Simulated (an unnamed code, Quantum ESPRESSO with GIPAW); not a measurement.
# 137Ba and 17O NMR of BaTiO3, calculated

Wanted: NMR shieldings and quadrupolar couplings for each site of BaTiO3.

**The experiment.** The 137Ba shift is 391 ppm against aqueous Ba2+, in “NMR spectroscopy of electroceramics – Applications to lead-free perovskite oxides” (Groszewicz, Open Ceramics 5, 100083, 2021), quoting earlier work.

Calculated with Quantum ESPRESSO with GIPAW 8.0dev (patched build); DFT, PBE, plane-wave PAW (pslibrary 1.0.0 recipes), scalar-relativistic, GIPAW; a patched development version of the program.

Most raw output is cut from this account.

## 1. The structure

It takes space group Pm-3m (No. 221, cubic). Conventional cell: a = 4.006 Å, b = 4.006 Å, c = 4.006 Å, α = 90.00°, β = 90.00°, γ = 90.00°. Ba has 12 O at 2.83 Å nearest. Ti has 6 O at 2.00 Å nearest. O has 2 Ti at 2.00 Å and 4 Ba at 2.83 Å nearest. Farther neighbours and most contacts between anions are not listed.

As a file:

```cif
data_structure
_symmetry_space_group_name_H-M 'Pm-3m'
_symmetry_Int_Tables_number 221
_cell_length_a 4.0060
_cell_length_b 4.0060
_cell_length_c 4.0060
_cell_angle_alpha 90.000
_cell_angle_beta 90.000
_cell_angle_gamma 90.000
_cell_volume 64.29
loop_
_atom_site_label
_atom_site_type_symbol
_atom_site_symmetry_multiplicity
_atom_site_Wyckoff_symbol
_atom_site_fract_x
_atom_site_fract_y
_atom_site_fract_z
_atom_site_occupancy
Ba1 Ba 1 b 0.50000 0.50000 0.50000 1
Ti1 Ti 1 a 0.00000 0.00000 0.00000 1
O1 O 3 d 0.00000 0.00000 0.50000 1
```

The cell is an entry of the Crystallography Open Database.

## 2. Ground state

GIPAW is a response on top of the ground state, so the wavefunctions come first. Their errors pass straight into the induced current, hence the tight threshold. No empty states are asked for: the response is solved without them. The mesh has a spacing of 0.23 Å⁻¹ at most. The PAW files were made with ld1.x from the pslibrary 1.0.0 recipes, with GIPAW reconstruction switched on.

run_scf.py

```python
from ase import Atoms
from ase.calculators.espresso import Espresso, EspressoProfile

atoms = Atoms(
    ['Ba', 'Ti', 'O', 'O', 'O'],
    cell=[
        [4.00600000, 0.00000000, 0.00000000],
        [0.00000000, 4.00600000, 0.00000000],
        [0.00000000, 0.00000000, 4.00600000],
    ],
    scaled_positions=[
        [0.50000000, 0.50000000, 0.50000000],
        [0.00000000, 0.00000000, 0.00000000],
        [0.00000000, 0.00000000, 0.50000000],
        [0.00000000, 0.50000000, 0.00000000],
        [0.50000000, 0.00000000, 0.00000000],
    ],
    pbc=True,
)
atoms.calc = Espresso(
    profile=EspressoProfile(command='mpirun -np 4 pw.x -nk 4', pseudo_dir='./'),
    pseudopotentials={
        'Ba': 'Ba.pbe-spn-kjpaw_psl.1.0.0-gipaw.UPF',
        'Ti': 'Ti.pbe-spn-kjpaw_psl.1.0.0-gipaw.UPF',
        'O': 'O.pbe-n-kjpaw_psl.1.0.0-gipaw.UPF',
    },
    input_data={
        'control': {'calculation': 'scf', 'prefix': 'x', 'outdir': './tmp/'},
        'system': {'ecutwfc': 60, 'ecutrho': 580, 'nbnd': 20},
        'electrons': {'conv_thr': 1.0e-10, 'mixing_beta': 0.7, 'electron_maxstep': 100},
    },
    kpts=(7, 7, 7),
    koffset=(0, 0, 0),
)
print('energy', atoms.get_potential_energy(), 'eV')
```

ASE writes espresso.pwi from it and starts pw.x, whose log goes to espresso.pwo.

espresso.pwi

```
&CONTROL
   calculation      = 'scf'
   outdir           = './tmp/'
   prefix           = 'x'
   pseudo_dir       = './'
/
&SYSTEM
   nbnd             = 20
   ecutwfc          = 60
   ecutrho          = 580
   ntyp             = 3
   nat              = 5
   ibrav            = 0
/
&ELECTRONS
   electron_maxstep = 100
   conv_thr         = 1e-10
   mixing_beta      = 0.7
/
&IONS
/
&CELL
/
&FCP
/
&RISM
/
ATOMIC_SPECIES
Ba 137.327 Ba.pbe-spn-kjpaw_psl.1.0.0-gipaw.UPF
Ti 47.867 Ti.pbe-spn-kjpaw_psl.1.0.0-gipaw.UPF
O 15.999 O.pbe-n-kjpaw_psl.1.0.0-gipaw.UPF

K_POINTS automatic
7 7 7  0 0 0

CELL_PARAMETERS angstrom
4.00600000000000 0.00000000000000 0.00000000000000
0.00000000000000 4.00600000000000 0.00000000000000
0.00000000000000 0.00000000000000 4.00600000000000

ATOMIC_POSITIONS angstrom
Ba 2.0030000000 2.0030000000 2.0030000000  
Ti 0.0000000000 0.0000000000 0.0000000000  
O 0.0000000000 0.0000000000 2.0030000000  
O 0.0000000000 2.0030000000 0.0000000000  
O 2.0030000000 0.0000000000 0.0000000000
```

Started as:

```bash
python run_scf.py
```

It converged in 38 cycles to an estimated accuracy of 1e-11 Ry, on 20 irreducible k-points.

## 3. Shieldings

The job finds the current that a weak uniform field induces (applied as a long wave, q_gipaw) and the field that this current makes at each nucleus. On atoms with p or d valence electrons much of the paramagnetic part arises close to the nucleus, where the PAW partial waves rebuild the true states. pawproj makes the reconstruction use the PAW data sets' own projectors.

nmr.in

```
&inputgipaw
  job = 'nmr'
  prefix = 'x'
  tmp_dir = './tmp/'
  restart_mode = 'from_scratch'
  verbosity = 'low'
  q_gipaw = 0.01
  spline_ps = .true.
  conv_threshold = 1.0d-14
  use_nmr_macroscopic_shape = .false.
  pawproj(1) = .true.
  pawproj(2) = .true.
  pawproj(3) = .true.
/
```

Started as:

```bash
mpirun -np 4 gipaw.x -in nmr.in > nmr.out
```

The f-sum rule is met to 0.0090 of 41.7 (0.02 %). Converged shieldings require that this miss be small, but a small miss does not prove them. This build smooths some augmentation functions of the files as it reads them, which, it says, moves results; by how much was not measured here.

From the symmetric part of each tensor, with principal values σ11 ≤ σ22 ≤ σ33: σ_iso is their mean, the span is σ33 − σ11 and the skew 3(σ_iso − σ22)/span. (gipaw.x prints an anisotropy in another convention.)

| site | atom no. | atoms in cell | σ_iso (ppm) | span (ppm) | skew |
| --- | --- | --- | --- | --- | --- |
| Ba | 1 | 1 | 4835 | 0 | - |
| Ti | 2 | 1 | -401 | 0 | - |
| O | 3 | 3 | -355.2 | 485.9 | 1.00 |

The macroscopic shape term is switched off. For a spherical sample the valence susceptibility of this run would add about 4 ppm to every site, a rough estimate, since the susceptibility converges slowly and lacks part of the PAW terms. Differences within the crystal don't depend on it, but shieldings of different compounds can't be compared to better than a few ppm without it.

Ba and Ti sit on cubic site symmetry, where the tensor must be isotropic. An axis of order three or more runs through O, so two principal values coincide and the skew is ±1. In this run the largest span is that of O (site symmetry 4/mmm), with principal values -517.2, -517.2 and -31.3 ppm.

## 4. Field gradients

17O has a quadrupole moment, which couples to the field gradient and broadens the lines. The gradient is a property of the ground-state density and needs no response; it is taken from a second code that counts the whole PAW charge. C_Q = eQV_zz/h, with Q = -0.02558 barn for 17O.

This step: DFT, PBE, plane-wave PAW, default files (PAW set soft_2), scalar-relativistic, field gradients (unnamed code), on the same atoms.

The gradients were asked for in a first single point on this cell, whose log ends:

```text
[... set-up, SCF cycles and energies left out ...]
--- PAW observables at the nuclei: V_zz in 10²¹ V/m², potentials from the cell's mean, atoms counted from 1 ---
  atom   1  Ba V_zz =    +0.000000   η = 0.0000   by run symmetry: forbidden   C_q = +0.0000 MHz
  atom   2  Ti V_zz =    +0.000000   η = 0.0000   by run symmetry: forbidden   C_q = +0.0000 MHz
  atom   3  O  V_zz =    +2.518850   η = 0.0000   by run symmetry: allowed   C_q = -1.5580 MHz
  atom   4  O  V_zz =    +2.518850   η = 0.0000   by run symmetry: allowed   C_q = -1.5580 MHz
  atom   5  O  V_zz =    +2.518850   η = 0.0000   by run symmetry: allowed   C_q = -1.5580 MHz
[the lines on potentials at the nuclei are left out]
```

The job ended after 1.4 s (4 threads of AMD EPYC 9R45, shared host; peak memory 0.48 GiB).

The same from gipaw.x, job efg, which warns that it leaves out the neighbours' augmentation charge. V_zz in 10²¹ V/m²:

| site | unnamed code | gipaw.x | η_Q, first | η_Q, second |
| --- | --- | --- | --- | --- |
| O | 2.519 | 2.919 | 0.00 | 0.00 |

Among gradients over 0.05 the ratio is farthest from one on O, by 16 %; the first column is used below.

Among nuclei of half-integer spin the second-order effect is largest for 17O on O (spin 5/2, C_Q -1.56 MHz): at 9.4 T it moves the centre of gravity of the MAS line by -4.9 ppm from δ_iso, and by a quarter of that at twice the field, by δ_Q = −(3/40)(C_Q/ν0)²(1 + η²/3)[I(I+1) − 3/4]/[I²(2I−1)²] × 10⁶ ppm with ν0 = 54.3 MHz.

## 5. From shieldings to shifts

Covalently bonded atoms count as neighbours within 1.18 times the sum of their radii. Otherwise a cation's neighbours lie within 1.2 times its shortest bond (1.3 for large cations, each anion's radius taken off where they differ), and an anion's are the cations that count it.

| site | atom no. | atoms in cell | surroundings | bonds (Å) | σ_iso (ppm) | C_Q (MHz) | η_Q |
| --- | --- | --- | --- | --- | --- | --- | --- |
| Ba | 1 | 1 | BaO12 | 2.833 | 4835 | 0.00 | 0.00 |
| Ti | 2 | 1 | TiO6 | 2.003 | -401 | 0.00 | 0.00 |
| O | 3 | 3 | bound to Ti2Ba4 | 2.00 to 2.83 | -355.2 | -1.56 | 0.00 |

Simulated spectrum: 17O fast MAS, 7.05 T (40.7 MHz), central transition to second order, lines broadened by 1.5 ppm; the axis counts ppm from the isotropic position of O, as −Δσ; rigid lattice, with dipolar and J couplings and satellite transitions left out.

offset (ppm), intensity and a bar:
```
      3.6       0.00 
      2.6       0.00 
      1.6       0.01 
      0.6       0.01 
     -0.3       0.02 #
     -1.3       0.04 #
     -2.3       0.27 ########
     -3.3       0.91 ###########################
     -3.6       1.00 ##############################
     -4.3       0.86 ##########################
     -5.3       0.63 ###################
     -6.2       0.55 ################
     -7.2       0.50 ###############
     -8.2       0.48 ##############
     -9.2       0.47 ##############
    -10.1       0.48 ##############
    -11.1       0.52 ################
    -12.1       0.61 ##################
    -13.1       0.79 ########################
    -13.2       0.80 ########################
    -14.1       0.52 ###############
    -15.1       0.15 ####
    -16.0       0.10 ###
    -17.0       0.08 ###
    -18.0       0.08 ##
    -19.0       0.07 ##
    -19.9       0.07 ##
    -20.9       0.06 ##
    -21.9       0.03 #
    -22.9       0.01 
    -23.9       0.00 
    -24.9       0.00 
    -25.8       0.00 
    -26.8       0.00 
    -27.8       0.00 
    -28.7       0.00
```

Most prominent maxima (ppm: height): -3.6: 1.00, -13.2: 0.80.

## 6. Result

Each row names what was changed: another mesh tests the sampling of the zone; another functional shows how far the paramagnetic term hangs on the exchange-correlation form; another cutoff tests the basis.

Changes of σ_iso (ppm) against the run above (PBE, cutoffs 60 and 580 Ry, mesh 7×7×7). A run is marked as doubtful where the f-sum miss passes 0.015 electrons, or that much for each three atoms in larger cells (with Tl, Pb, Hg, Bi or Sn a third of that, or a mesh spacing over 0.26 Å⁻¹), or where the susceptibility is unphysically large.

```
                                      run  f-sum miss      Ba     Ti      O
                               mesh 9×9×9      0.0035    -0.4   -3.4   -2.8
                                      LDA      0.0088  -100.0  -37.4  -25.6
cutoffs 40 and 480 Ry (coarse on purpose)       0.020    +1.2  +21.5   +3.7
                      mesh 5×5×5 (marked)       0.072    +1.3  +26.0  +23.0
                                 Wu-Cohen      0.0087   -57.1   -7.4  -12.3
                    cutoffs 70 and 580 Ry      0.0066    +0.2   -2.5   +0.3
```

The largest move is -100.0 ppm, on Ba, from LDA.

## 7. Comparison with the measured values

Without a fitted line the measured shift still tests the calculation: for an exact theory σ + δ is one number for all compounds of a nucleus, up to the shape term, which is left out of σ and differs by some ppm between compounds.

```
nucleus, site  σ_iso (ppm)  measured δ (ppm)  σ + δ (ppm)  σ + δ of other compounds, same level
    137Ba, Ba         4835               391         5226                              BaO 5176
```

## 8. What came out

| Quantity | Value |
| --- | --- |
| 137Ba shielding without shape term | 4835 ppm |
| 17O shielding without shape term | -355.2 ppm |
| 17O size of C_Q | 1.56 MHz |
| 47Ti shielding without shape term | -401 ppm |

**Reading.** 137Ba has one site (BaO12), with isotropic shielding 4835 ppm (shape term left out). A shift needs a reference, δ = σ_ref − σ, fixed on measured compounds; for 137Ba of this kind at this level too few were at hand, or they scattered too widely about a line, so none is given. For 137Ba, σ + δ is 5226 ppm here and 5176 ppm in BaO: with that reference and slope one the shift would be off by -50 ppm. Going to mesh 9×9×9 changes no isotropic shielding by more than 3.5 ppm, a first measure of the error left in that respect. Going to cutoffs 70 and 580 Ry changes no isotropic shielding by more than 2.5 ppm, a first measure of the error left in that respect. The run with cutoffs 40 and 480 Ry is off by 1.2 ppm on Ba, and by 21.5 ppm at most. The largest change with the functional is 100.0 ppm in absolute shielding; part of that drops out once each functional has its own reference line. Spin-orbit coupling is missing, which matters for Ba. The scalar-relativistic files are used with non-relativistic response operators, which weighs most on the heavy atoms' own shieldings. In PBE checks against another PAW code, field gradients made this way came out 2 to 6 % larger on O (three silicas and corundum) and 10 % smaller on Al (corundum alone). This build of gipaw.x prints that it is not audited and that its numbers are no references by themselves. It also reports spline_ps as false although the input sets it; why was not traced. Without spin-orbit coupling, gradients at and beside the heavy atoms are unsure. pw.x warned of eigenvalues not converged in some cycles of 6 ground-state runs, which then met the threshold.

[Logs are printed without paths, hosts, clocks, repeated set-up lines and the standing remarks that a program may print on its own settings, such as how far it seeks lower states.]

[Hosts, paths, dates, database ids (printed as entryN), source tags and the programs' standing remarks are cut or masked in the printed files.]

[Where no reference line passes its bar on scatter, no shift is given, so a measured shift of this compound may stand uncompared.]
